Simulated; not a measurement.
An input for the program (SbSI (Pnma)):

```yaml
crystal:
  lattice:
    - [8.49, 0.0, 0.0]
    - [0.0, 4.16, 0.0]
    - [0.0, 0.0, 10.1]
  atoms:
    - { symbol: Sb, position: [0.1164504664, 0.25, 0.8747998122] }
    - { symbol: Sb, position: [0.8835495336, 0.75, 0.1252001878] }
    - { symbol: Sb, position: [0.6164504664, 0.25, 0.6252001878] }
    - { symbol: Sb, position: [0.3835495336, 0.75, 0.3747998122] }
    - { symbol: S, position: [0.8426985438, 0.25, 0.9594393797] }
    - { symbol: S, position: [0.1573014562, 0.75, 0.0405606203] }
    - { symbol: S, position: [0.3426985438, 0.25, 0.5405606203] }
    - { symbol: S, position: [0.6573014562, 0.75, 0.4594393797] }
    - { symbol: I, position: [0.5156151656, 0.25, 0.1753025536] }
    - { symbol: I, position: [0.4843848344, 0.75, 0.8246974464] }
    - { symbol: I, position: [0.0156151656, 0.25, 0.3246974464] }
    - { symbol: I, position: [0.9843848344, 0.75, 0.6753025536] }
kpoints:
  mp_grid: { grid: [2, 2, 2] }
  band_path:
    path:
      - [0.0, 0.0, 0.0]
      - [0.5, 0.0, 0.0]
      - [0.5, 0.5, 0.0]
      - [0.0, 0.5, 0.0]
      - [0.0, 0.0, 0.5]
      - [0.5, 0.0, 0.5]
      - [0.5, 0.5, 0.5]
      - [0.0, 0.5, 0.5]
      - [0.35, 0.0, 0.5]
      - [0.0, 0.0, 0.4]
    npoints: 1
hamiltonian:
  xc: hse06
scf:
  occupations: { method: fixed }
  n_extra_bands: 8
output:
  eigenvalues: true
```

The database entry behind the starting cell differs from later determinations by our own check (chain axis about 1.5 % long), so it need not match the best structure at ambient conditions.

```sh
dft run input.yaml --threads 3 --pin off --max-ram 92160MiB --backend cuda --events-out ev --progress --plain --runs-dir out --devices 1 --max-vram 13GiB
```

**Question.** How long will it take on 1 × NVIDIA H100 80GB HBM3 (shared by 6 runs) with 3 threads of AMD EPYC 7R13 (Zen 3), shared host, and how much memory?

It took 53 s; on shared hardware allow 27 s to 1.8 min. Peak host memory was 1.7 GiB. The sizes that set the cost: 6941 plane waves a state, 8 irreducible k points and 16 SCF cycles.

Exact exchange couples every pair of k points and filled bands, so it costs far more than a semilocal run.

[Paths, hosts, dates, memory and timing lines, banners, echoed tables and standing remarks are left out of the program output.]

[Logs are printed without paths, hosts, clocks, repeated set-up lines and the standing remarks that a program may print on its own settings, such as how far it seeks lower states.]

[Runs of the session that timed out or met a known fault of the program may be left out.]

[Cells called generated may have been cut or substituted from an entry of the Crystallography Open Database or the Materials Project.]

[Hosts, paths, dates, database ids (printed as entryN), source tags and the programs' standing remarks are cut or masked in the printed files.]
